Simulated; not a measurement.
# Calculated records

### CsI (Pm-3m): the cell at rest

The structure is cubic, space group Pm-3m (No. 221). Conventional cell: a = 4.507 Å, b = 4.507 Å, c = 4.507 Å, α = 90.00°, β = 90.00°, γ = 90.00°. Nearest to Cs lie 8 I at 3.90 Å. Nearest to I lie 8 Cs at 3.90 Å. Farther neighbours and most contacts between anions are not listed.

```yaml
method: DFT PBEsol, scalar-relativistic, plane waves, PAW
program: unnamed code
settings_of_one_run: cutoff 420 eV, 6×6×6 k-mesh, fixed occupations
cost: 3 runs, 12 s in all on 4 threads of Intel Xeon 6975P-C (Granite Rapids), shared host (the runs of this entry)
notes: Spin-orbit coupling is left out, which can matter for the heavy elements here.
space_group_after_relaxation_within_0p01_a: Pm-3m
lattice_constant_a: 4.507 Å
lattice_constant_b: 4.507 Å
lattice_constant_c: 4.507 Å
volume_per_atom: 45.8 Å³
gap_on_the_k_mesh: 3.85 eV
```

The forces vanish by symmetry and the pressure is 0.000 GPa, within the tolerances set. The cell now holds 45.78 Å³/atom. The relaxation keeps the symmetry of its start, so it says nothing on stability against lower symmetry.

[Logs are printed without paths, hosts, clocks, repeated set-up lines and the standing remarks that a program may print on its own settings, such as how far it seeks lower states.]

[Hosts, paths, dates, database ids (printed as entryN), source tags and the programs' standing remarks are cut or masked in the printed files.]
